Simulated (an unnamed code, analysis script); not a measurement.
**Magnetovolume effects in VAgTe4**

How do the moments of VAgTe4 answer to compression and expansion?

Method: LDA with U = 3.2 eV on V d (ortho-atomic projectors), PAW set soft_1 (files made for PBE), in the unnamed code.

In doubt: warnings of the run leave room for a lower electronic state (in some of the runs), so energies may not be the lowest and differences between runs may mislead.

### 1. The starting structure

It takes space group P2/m (No. 10, monoclinic). Conventional cell: a = 5.723 Å, b = 4.125 Å, c = 7.728 Å, α = 90.00°, β = 91.10°, γ = 90.00°. Nearest to V lie 6 Te at 2.81 to 2.83 Å. Nearest to Te lie 2 Ag at 2.75 Å and 1 V at 2.81 Å. Nearest to Te lie 2 V at 2.83 Å and 1 Te at 2.91 Å and 1 Ag at 3.39 Å. Ag has 6 Te at 2.75 to 3.39 Å nearest. Invented: CrTe4Au (P2/m) with V for Cr, Ag for Au. Farther neighbours and most contacts between anions are not listed.

The cell was made by swapping elements in a known structure type, so the compound is hypothetical in this form.

### 2. Two spin channels first

A collinear run comes first: it shows whether moments survive, and how large they are.

input.yaml reads:

```yaml
crystal:
  lattice:
    - [5.722968, 0.0, 0.0]
    - [0.0, 4.124573, 0.0]
    - [-0.147851, 0.0, 7.727047]
  atoms:
    - { symbol: V, position: [0.0, 0.5, 0.5], spin: 2.0 }
    - { symbol: Te, position: [0.78514469, 0.5, 0.16999537] }
    - { symbol: Te, position: [0.70268527, 0.0, 0.61605974] }
    - { symbol: Te, position: [0.21485531, 0.5, 0.83000463] }
    - { symbol: Te, position: [0.29731473, 0.0, 0.38394026] }
    - { symbol: Ag, position: [0.0, 0.0, 0.0] }
magnetization:
  spin_polarized: true
kpoints:
  mp_grid: { grid: [4, 5, 3] }
hamiltonian:
  xc: lda
  hubbard:
    projectors: ortho-atomic
    sites: [{ species: V, l: d, u_eff: 3.2 }]
  pseudopotentials: { kind: paw, paw: { folder: soft_1 }, xc_functional: pbe }
scf:
  occupations: { method: fermi_dirac, width: 0.02 }
  max_iter: 120
  convergence: { dr2_threshold: 1.0e-08 }
output:
  write_density: true
  write_potential: true
  elf: true
  volumetric_format: npy
```

On the command line:

```bash
> dft run input.yaml --threads 2 --pin off --max-ram 5120MiB --backend cpu --events-out ev --progress --plain --runs-dir out
```

Numbers of over 12 decimals in the logs are rounded to 6 here.

Output:

```text
Engine: dft, x86_64-unknown-linux-gnu
Pseudopotentials: kind: paw
Pseudopotential: V, paw, valence charge 13, recommended cutoff 420 eV (normal), soft_1/V.paw
Pseudopotential: Te, paw, valence charge 16, recommended cutoff 420 eV (normal), soft_1/Te.paw
Pseudopotential: Ag, paw, valence charge 19, recommended cutoff 420 eV (normal), soft_1/Ag.paw
Functional definition: SPW92
  exchange = slater_x
  correlation = pw_c
Crystal: 6 atoms, lattice volume = 182.395 Å³
Basis set: ecut = 420 eV, 3557 PW (Γ)
Bands: 59, of which v1, the nominal top of the filled ones, is band 48 counted from 1 (47 counted from 0)
Symmetry: 4 space group operations
Space group: P2/m (ITA 10), of the structure as read, at distance tolerance 5.7e-5 Å
Magnetic group: BNS 10.42 (UNI 49), of the structure as read, at distance tolerance 5.7e-5 Å
k-points: 21 of 60
Non-local potential: V, projectors of the file, l = 0: 3, l = 1: 2, l = 2: 3, l = 3: 1
Non-local potential: Te, projectors of the file, l = 0: 2, l = 1: 2, l = 2: 2, l = 3: 1
Non-local potential: Ag, projectors of the file, l = 0: 3, l = 1: 2, l = 2: 2, l = 3: 1
PAW form: soft (Blöchl's): semilocal exchange-correlation on the pseudo side does not see the compensation charge
PAW frozen core: V, regenerated for the run's functional, and the local potential with it (the file was generated under x = pbe(κ = 0.804, μ = 0.219515), c = pbe(β = 0.066725))
PAW frozen core: Te, regenerated for the run's functional, and the local potential with it (the file was generated under x = pbe(κ = 0.804, μ = 0.219515), c = pbe(β = 0.066725))
PAW frozen core: Ag, regenerated for the run's functional, and the local potential with it (the file was generated under x = pbe(κ = 0.804, μ = 0.219515), c = pbe(β = 0.066725))
PAW one-centre angular grid: V, 590 points (default); XC on 64 Gauss nodes
PAW one-centre angular grid: Te, 590 points (default); XC on 64 Gauss nodes
PAW one-centre angular grid: Ag, 590 points (default); XC on 64 Gauss nodes
Initial density: superposition of atomic densities (chi_scale 0.1, normalization cell)
Starting moments: Σ|m| = 2 μB on 1 of 6 sites
Initial wavefunctions: pseudopotential atomic-orbital guess
Functional: x = slater, c = lda
SCF iter   1: F=—  HF=-37626.005196 eV  |F-HF|=—  |Δ(HF+E_count)|=         —  Δρ=4.52e-2 (↑4.52e-2 ↓2.44e-2)  dr2=1.44e1  dr2_m=6.71e-1  M=2.621 μB ∫|m|=3.587 μB  β_m=1.00  ethr=3.10e-3  ⟨swp⟩=7.7  Hψ=9839  notcnv=0  defer=6
preconditioner: auto → Kerker (q_TF=auto, 2.452 Å⁻¹)  [metal: Δε(μ)=0.010 eV  Ē_g=7.375 eV  σ=0.020 eV  W_gap=0.13  n_scr=44 (ndim 8)  ℏωp=17.4 eV  f_vac=0.048  D(μ)=4.07/eV (n_scr^D=24)]
spin=Collinear: Kerker preconditioning applied to the charge; magnetization (m = ρ↑ − ρ↓) channel mixes plain (no charge-response kernel on spin).
SCF iter   2: F=—  HF=-37625.231906 eV  |F-HF|=—  |Δ(HF+E_count)|=   7.73e-1  Δρ=1.38e-2 (↑1.38e-2 ↓1.09e-2)  dr2=1.79e0  dr2_m=6.66e-2  M=2.414 μB ∫|m|=3.424 μB  β_m=0.30  ethr=3.10e-3  ⟨swp⟩=3.1  Hψ=4509  notcnv=0  defer=203
SCF iter   3: F=—  HF=-37625.192160 eV  |F-HF|=—  |Δ(HF+E_count)|=   3.97e-2  Δρ=8.12e-3 (↑8.12e-3 ↓7.01e-3)  dr2=1.16e0  dr2_m=1.19e-2  M=2.453 μB ∫|m|=3.546 μB  β_m=1.00  ethr=1.86e-3  ⟨swp⟩=2.0  Hψ=2744  notcnv=0  defer=199
SCF iter   4: F=—  HF=-37625.158268 eV  |F-HF|=—  |Δ(HF+E_count)|=   3.39e-2  Δρ=5.62e-3 (↑5.62e-3 ↓3.64e-3)  dr2=2.21e-1  dr2_m=7.48e-3  M=2.442 μB ∫|m|=3.426 μB  β_m=0.30  ethr=1.21e-3  ⟨swp⟩=2.5  Hψ=2988  notcnv=0  defer=187
SCF iter   5: F=—  HF=-37625.168419 eV  |F-HF|=—  |Δ(HF+E_count)|=   1.02e-2  Δρ=2.29e-3 (↑2.29e-3 ↓2.05e-3)  dr2=2.75e-2  dr2_m=2.33e-3  M=2.500 μB ∫|m|=3.393 μB  β_m=1.00  ethr=2.30e-4  ⟨swp⟩=3.0  Hψ=5026  notcnv=0  defer=189
SCF iter   6: F=—  HF=-37625.202617 eV  |F-HF|=—  |Δ(HF+E_count)|=   3.42e-2  Δρ=1.65e-3 (↑1.65e-3 ↓1.02e-3)  dr2=1.80e-2  dr2_m=7.41e-4  M=2.553 μB ∫|m|=3.402 μB  β_m=1.00  ethr=2.86e-5  ⟨swp⟩=2.7  Hψ=4680  notcnv=0  defer=183
SCF iter   7: F=—  HF=-37625.223794 eV  |F-HF|=—  |Δ(HF+E_count)|=   2.12e-2  Δρ=1.55e-3 (↑1.55e-3 ↓4.86e-4)  dr2=7.24e-3  dr2_m=8.20e-4  M=2.559 μB ∫|m|=3.354 μB  β_m=0.30  ethr=1.88e-5  ⟨swp⟩=2.8  Hψ=4241  notcnv=0  defer=184
SCF iter   8: F=—  HF=-37625.238571 eV  |F-HF|=—  |Δ(HF+E_count)|=   1.48e-2  Δρ=9.79e-4 (↑9.79e-4 ↓3.54e-4)  dr2=2.10e-3  dr2_m=4.27e-4  M=2.584 μB ∫|m|=3.379 μB  β_m=1.00  ethr=7.54e-6  ⟨swp⟩=2.1  Hψ=4066  notcnv=0  defer=184
SCF iter   9: F=—  HF=-37625.249033 eV  |F-HF|=—  |Δ(HF+E_count)|=   1.05e-2  Δρ=1.14e-3 (↑1.14e-3 ↓3.56e-4)  dr2=5.33e-3  dr2_m=3.00e-4  M=2.600 μB ∫|m|=3.383 μB  β_m=1.00  ethr=2.19e-6  ⟨swp⟩=1.7  Hψ=2508  notcnv=0  defer=181
SCF iter  10: F=—  HF=-37625.255355 eV  |F-HF|=—  |Δ(HF+E_count)|=   6.32e-3  Δρ=9.93e-4 (↑9.93e-4 ↓2.00e-4)  dr2=2.57e-3  dr2_m=4.77e-4  M=2.594 μB ∫|m|=3.349 μB  β_m=0.30  ethr=2.19e-6  ⟨swp⟩=2.2  Hψ=4140  notcnv=0  defer=181
[...]
SCF iter  16: F=—  HF=-37625.268422 eV  |F-HF|=—  |Δ(HF+E_count)|=   6.76e-4  Δρ=1.56e-4 (↑1.56e-4 ↓8.81e-5)  dr2=6.86e-5  dr2_m=6.33e-6  M=2.620 μB ∫|m|=3.347 μB  β_m=0.30  ethr=2.07e-7  ⟨swp⟩=2.0  Hψ=2710  notcnv=0  defer=181
Mixer restart at iter 16: flushing history
spin-set hold released at iteration 16 (settled: charge residual and site-moment steps within their bounds): the magnetisation degrees of freedom join the quasi-Newton model from the next iteration; the mixer history was flushed
SCF iter  17: F=—  HF=-37625.268918 eV  |F-HF|=—  |Δ(HF+E_count)|=   4.96e-4  Δρ=1.92e-4 (↑1.92e-4 ↓5.95e-5)  dr2=3.20e-5  dr2_m=1.37e-5  M=2.621 μB ∫|m|=3.345 μB  β_m=0.52  ethr=7.15e-8  ⟨swp⟩=2.0  Hψ=2571  notcnv=0  defer=181
SCF iter  18: F=—  HF=-37625.269948 eV  |F-HF|=—  |Δ(HF+E_count)|=   1.03e-3  Δρ=3.11e-4 (↑3.11e-4 ↓4.79e-5)  dr2=2.03e-4  dr2_m=3.38e-5  M=2.625 μB ∫|m|=3.343 μB  β_m=0.60  ethr=3.33e-8  ⟨swp⟩=2.2  Hψ=4313  notcnv=0  defer=181
SCF iter  19: F=—  HF=-37625.270108 eV  |F-HF|=—  |Δ(HF+E_count)|=   1.60e-4  Δρ=1.41e-4 (↑1.41e-4 ↓2.62e-5)  dr2=3.03e-5  dr2_m=7.62e-6  M=2.627 μB ∫|m|=3.336 μB  β_m=0.76  ethr=3.33e-8  ⟨swp⟩=2.2  Hψ=4581  notcnv=0  defer=177
SCF iter  20: F=—  HF=-37625.270120 eV  |F-HF|=—  |Δ(HF+E_count)|=   1.23e-5  Δρ=3.91e-5 (↑3.91e-5 ↓1.02e-5)  dr2=2.78e-6  dr2_m=5.41e-7  M=2.627 μB ∫|m|=3.337 μB  β_m=0.88  ethr=3.16e-8  ⟨swp⟩=2.0  Hψ=3297  notcnv=0  defer=177
SCF iter  21: F=—  HF=-37625.270123 eV  |F-HF|=—  |Δ(HF+E_count)|=   3.36e-6  Δρ=1.50e-5 (↑1.50e-5 ↓8.10e-6)  dr2=6.84e-7  dr2_m=6.69e-8  M=2.627 μB ∫|m|=3.337 μB  β_m=0.94  ethr=2.89e-9  ⟨swp⟩=2.0  Hψ=4315  notcnv=0  defer=177
SCF iter  22: F=—  HF=-37625.270124 eV  |F-HF|=—  |Δ(HF+E_count)|=   4.88e-7  Δρ=9.69e-6 (↑9.69e-6 ↓7.99e-6)  dr2=5.11e-7  dr2_m=1.40e-8  M=2.627 μB ∫|m|=3.337 μB  β_m=0.88  ethr=7.12e-10  ⟨swp⟩=2.0  Hψ=4308  notcnv=0  defer=177
SCF iter  23: F=—  HF=-37625.270124 eV  |F-HF|=—  |Δ(HF+E_count)|=   2.18e-8  Δρ=2.72e-6 (↑2.72e-6 ↓1.48e-6)  dr2=6.04e-8  dr2_m=1.36e-9  M=2.627 μB ∫|m|=3.337 μB  β_m=0.94  ethr=5.32e-10  ⟨swp⟩=2.0  Hψ=4287  notcnv=0  defer=177
SCF iter  24: F=-37625.270124 eV  HF=-37625.270124 eV  |F-HF|=2.81e-9  |Δ(HF+E_count)|=   2.69e-9  Δρ=8.25e-7 (↑8.25e-7 ↓4.02e-7)  dr2=5.83e-9  dr2_m=1.67e-10  M=2.627 μB ∫|m|=3.337 μB  ethr=1.04e-11  ⟨swp⟩=12.1  Hψ=9707  notcnv=0
SCF 1 converged in 24 iterations: F = -37625.270124 eV  dr2 = 5.83e-9
  greatest PAW one-centre occupation: 1.001 electrons in one spin orbital (limit 2), on the Ag atom at site 5 (counted from 0), in its partial waves of l = 0
SCF converged after 24 iterations
Magnetization: 2.6274 μB (49.3137 up, 46.6863 down)
Absolute magnetization: 3.3401 μB (∫|ρ↑−ρ↓|, with the PAW one-centre terms)
Spin contamination: 0.2812 ħ² per cell (⟨S²⟩ above its minimum at these occupations)
Per-site moments (μB) at R_I (Å): [(2.535033, 1.159164), (-0.043205, 1.133651), (-0.058538, 1.167538), (-0.043205, 1.133651), (-0.058538, 1.167538), (0.00737134, 1.133651)]
Free energy (F): -37625.270124 eV
Harris-Foulkes:  -37625.270124 eV  (|F-HF|=2.81e-9)
Internal energy: -37625.267888 eV  (E = F + TS)
E sigma→0 (E₀):  -37625.269006 eV
Entropy (-TS):   -0.002236 eV (-0.373 meV/atom)
Fermi energy:    8.055717 eV
--- Per-component energies (eV) ---
  E_band       = -1710.688304
  E_kinetic    = 1449.999260
  E_local      = -11682.775369  (includes V_loc(G=0)·N_el)
  E_nonlocal   = 412.669835
  E_hartree    = 5585.579191
  E_xc         = -755.573903
  E_vxc        = -750.458234  (∫ρ·V_xc dr)
  E_hubbard    = 1.748401  (on-site DFT+U / exact-exchange correction)
  E_vhub       = -2.625388  (the Hubbard potential's part of the band-sum identity)
  E_paw        = -22973.345595  (= ΣΔE_a)
  E_vpaw       = -2308.658193  (= ΣTr[D̂ρ^β])
  E_aug_tail   = 0.001685  (compensation charges beyond the density's cutoff)
  E_ewald      = -9667.356919
  E_core_change = 3.785527  (= ΣΔE_core)
  E_smearing   = -0.002236  (= −TS)
  E_closure    = 0.000000  (closes the sum)
  Σ components = -37625.270124   (vs F -37625.270124, Δ=0.00e0)
--- Band table (eV; the first three rows and the last of 42) ---
  k-point 0 ↑: bands = [... 44 lower, 6.7023, 7.0601, 7.2671, 7.8386, 7.9546, 8.4930, 9.5211, 10.1424, ... 7 higher]
  k-point 1 ↑: bands = [... 44 lower, 6.8505, 7.0466, 7.2399, 7.4392, 7.8642, 8.2477, 9.5596, 9.7949, ... 7 higher]
  k-point 2 ↑: bands = [... 44 lower, 6.5194, 6.8656, 6.8981, 7.5258, 7.7914, 7.9534, 9.2031, 9.9216, ... 7 higher]
  k-point 20 ↓: bands = [... 44 lower, 7.0370, 7.5879, 7.8095, 8.7033, 9.2967, 11.0626, 11.8465, 12.1174, ... 7 higher]
Occupation matrices written to <dir>
```

It took 29 s on 2 threads of AMD EPYC 7R32 (Zen 2), shared host; peak memory 0.75 GiB.

Spin moment in the atom's sphere by atom:

| atom | spin moment in the atom's sphere (μB) |
| --- | --- |
| V1 | 2.54 |
| Te2 | -0.04 |
| Te3 | -0.06 |
| Te4 | -0.04 |
| Te5 | -0.06 |
| Ag6 | 0.01 |

Tables count atoms from 1; parts of the log count from 0.

The run ends ferromagnetic, with a net moment of 2.63 μB a cell. With one V atom carrying the moment, parallel order of its images is forced by the cell, not found.

Spin density in the ac plane at fractional y = 0.000, with atoms of Te and Ag within 0.2 Å of it.

Ten even steps from '0' (-1.92 × 1e-2 e/Å³) to '9' (0.80 × 1e-2 e/Å³), each cell a mean:
```
9767776676777767
7777776666677777
7777777666666777
6667777666666666
6666776665556666
6666666654456666
7777666655457667
8877666777526557
8876556788733237
7753246888630037
7620046887520257
7511258887544578
8634347877666778
7657635666666777
7667654566666777
6666544566666666
6666656666777666
6666666666777766
7777766666777777
7777776666677777
9667776666677668
```
Columns run along a (5.7 Å), rows up along c (7.7 Å). Atoms in or near the plane, at fractional coordinates: Te at (0.70, 0.62), Te at (0.30, 0.38), Ag at (0.00, 0.00).

Valence density in the ac plane at fractional y = 0.000, with atoms of Te and Ag within 0.2 Å of it. It is the smooth field of the valence electrons, not physical close to the nuclei.

Values in e/Å³, 21 rows by 16 columns, each cell a mean:
```
15  8  2  0  0  0  0  0  0  0  0  0  0  1  4 12
 4  2  1  0  0  0  0  0  0  0  0  0  0  0  1  4
 1  0  0  0  0  0  0  0  0  0  0  0  0  0  0  1
 0  0  0  0  0  0  0  0  0  0  0  0  0  0  0  0
 0  0  0  0  0  0  0  0  0  0  0  0  0  0  0  0
 0  0  0  0  0  0  0  0  0  0  1  1  1  0  0  0
 0  0  0  0  0  0  0  0  0  1  4  7  4  1  0  0
 0  0  0  0  0  0  0  0  0  2 10 17 10  2  0  0
 0  0  0  0  0  0  0  0  0  2  8 13  8  2  0  0
 0  0  0  0  0  0  0  0  0  1  2  4  2  1  0  0
 0  0  0  1  1  1  1  0  0  0  1  1  1  0  0  0
 0  0  1  2  7  7  3  1  0  0  0  0  0  0  0  0
 0  0  1  5 14 15  5  1  0  0  0  0  0  0  0  0
 0  0  1  4 10 11  4  1  0  0  0  0  0  0  0  0
 0  0  0  1  2  2  1  0  0  0  0  0  0  0  0  0
 0  0  0  0  1  1  0  0  0  0  0  0  0  0  0  0
 0  0  0  0  0  0  0  0  0  0  0  0  0  0  0  0
 0  0  0  0  0  0  0  0  0  0  0  0  0  0  0  0
 2  1  0  0  0  0  0  0  0  0  0  0  0  0  1  2
10  5  1  0  0  0  0  0  0  0  0  0  0  0  2  7
20 10  2  0  0  0  0  0  0  0  0  0  0  1  5 15
```
Columns run along a (5.7 Å), rows up along c (7.7 Å). Atoms in or near the plane, at fractional coordinates: Te at (0.70, 0.62), Te at (0.30, 0.38), Ag at (0.00, 0.00).

ELF in the ac plane at fractional y = 0.000, with atoms of Te and Ag within 0.2 Å of it. It is the smooth field of the valence electrons, not physical close to the nuclei.

Values, 21 rows by 16 columns, each cell a mean:
```
0.68 0.53 0.37 0.21 0.15 0.09 0.04 0.01 0.01 0.01 0.04 0.10 0.17 0.29 0.45 0.59
0.47 0.39 0.26 0.18 0.15 0.09 0.04 0.02 0.02 0.03 0.04 0.07 0.13 0.22 0.35 0.44
0.28 0.23 0.19 0.18 0.13 0.07 0.04 0.03 0.06 0.15 0.19 0.15 0.12 0.14 0.21 0.27
0.16 0.16 0.16 0.14 0.09 0.05 0.04 0.08 0.25 0.50 0.59 0.50 0.33 0.18 0.13 0.15
0.10 0.10 0.10 0.08 0.06 0.04 0.05 0.21 0.54 0.74 0.73 0.67 0.58 0.43 0.22 0.11
0.07 0.05 0.05 0.04 0.03 0.03 0.10 0.39 0.68 0.67 0.55 0.48 0.49 0.50 0.39 0.18
0.09 0.04 0.03 0.03 0.03 0.05 0.16 0.48 0.62 0.49 0.26 0.14 0.25 0.42 0.46 0.31
0.14 0.07 0.08 0.10 0.11 0.13 0.24 0.48 0.52 0.35 0.07 0.04 0.08 0.33 0.48 0.41
0.17 0.14 0.25 0.37 0.39 0.35 0.38 0.51 0.51 0.35 0.11 0.05 0.12 0.36 0.53 0.45
0.18 0.29 0.52 0.58 0.52 0.46 0.49 0.58 0.57 0.43 0.30 0.24 0.33 0.50 0.58 0.39
0.22 0.47 0.60 0.50 0.38 0.35 0.42 0.55 0.62 0.53 0.44 0.44 0.52 0.59 0.52 0.27
0.27 0.53 0.52 0.32 0.13 0.12 0.28 0.45 0.56 0.50 0.43 0.46 0.51 0.46 0.30 0.16
0.28 0.50 0.45 0.20 0.04 0.04 0.18 0.42 0.53 0.40 0.24 0.22 0.22 0.17 0.11 0.10
0.22 0.44 0.45 0.27 0.07 0.06 0.25 0.50 0.57 0.35 0.12 0.06 0.05 0.04 0.04 0.07
0.13 0.34 0.47 0.45 0.35 0.36 0.51 0.64 0.62 0.29 0.06 0.03 0.03 0.03 0.04 0.05
0.09 0.19 0.40 0.54 0.59 0.63 0.71 0.72 0.50 0.16 0.04 0.04 0.05 0.06 0.07 0.07
0.12 0.12 0.20 0.37 0.57 0.69 0.70 0.55 0.25 0.07 0.04 0.06 0.09 0.13 0.14 0.14
0.21 0.18 0.14 0.14 0.22 0.33 0.35 0.21 0.08 0.04 0.05 0.09 0.14 0.17 0.18 0.20
0.39 0.34 0.24 0.15 0.10 0.08 0.07 0.04 0.02 0.03 0.05 0.11 0.16 0.19 0.25 0.35
0.56 0.47 0.35 0.21 0.12 0.06 0.02 0.01 0.01 0.02 0.06 0.12 0.17 0.24 0.39 0.53
0.80 0.57 0.40 0.23 0.15 0.08 0.03 0.01 0.01 0.02 0.05 0.12 0.18 0.30 0.47 0.68
```
Columns run along a (5.7 Å), rows up along c (7.7 Å). Atoms in or near the plane, at fractional coordinates: Te at (0.70, 0.62), Te at (0.30, 0.38), Ag at (0.00, 0.00).

### 3. Denser mesh

Levels at the Fermi energy are partly filled, so moments and energy differences can hang on the k-mesh, and the state is solved again on a denser one.

input.yaml, the sections that differ from step 2:

```yaml
crystal:
  lattice:
    - [5.722968, 0.0, 0.0]
    - [0.0, 4.124573, 0.0]
    - [-0.147851, 0.0, 7.727047]
  atoms:
    - { symbol: V, position: [0.0, 0.5, 0.5], spin: 2.54 }
    - { symbol: Te, position: [0.78514469, 0.5, 0.16999537] }
    - { symbol: Te, position: [0.70268527, 0.0, 0.61605974] }
    - { symbol: Te, position: [0.21485531, 0.5, 0.83000463] }
    - { symbol: Te, position: [0.29731473, 0.0, 0.38394026] }
    - { symbol: Ag, position: [0.0, 0.0, 0.0] }
kpoints:
  mp_grid: { grid: [7, 9, 5] }
basis:
  ecutwfc: 420.0
checkpoint:
  read: start
  write: ck
  compress: false
  write_wavefunctions: false
  write_every: 100000
# magnetization, hamiltonian, scf: as in step 2
# output: removed
```

Output:

```text
[...]
Per-site moments (μB) at R_I (Å): [(2.544463, 1.159164), (-0.030482, 1.133651), (-0.048718, 1.167538), (-0.030482, 1.133651), (-0.048718, 1.167538), (0.013451, 1.133651)]
Free energy (F): -37625.255858 eV
[...]
Internal energy: -37625.251538 eV  (E = F + TS)
E sigma→0 (E₀):  -37625.253698 eV
Entropy (-TS):   -0.004320 eV (-0.720 meV/atom)
Fermi energy:    8.042902 eV
[...]
Occupation matrices written to <dir>
[key lines of the parts left out:]
SCF converged after 11 iterations
Magnetization: 2.7318 μB (49.3659 up, 46.6341 down)
```

Wall time 60 s (2 threads); peak memory 1.6 GiB.

Spin moment in the atom's sphere by atom:

| atom | spin moment in the atom's sphere (μB) |
| --- | --- |
| V1 | 2.54 |
| Te2 | -0.03 |
| Te3 | -0.05 |
| Te4 | -0.03 |
| Te5 | -0.05 |
| Ag6 | 0.01 |

The run ends ferromagnetic, with a net moment of 2.73 μB a cell, against 2.63 μB on the first mesh.

The cell's volume is scaled by the factor named; fractional positions stay, and energies count from the lowest run.

(Part 1 of 2 ends here.)

[Logs and program files are shortened in this print: banners, set-up blocks, solver, clock and traceback lines can be left out without a mark of their own.]

[Logs are printed without paths, hosts, clocks, repeated set-up lines and the standing remarks that a program may print on its own settings, such as how far it seeks lower states.]

[Hosts, paths, dates, database ids (printed as entryN), source tags and the programs' standing remarks are cut or masked in the printed files.]

[Where the input sets lower_state_search to off, the program did not look for lower states, so one may exist.]
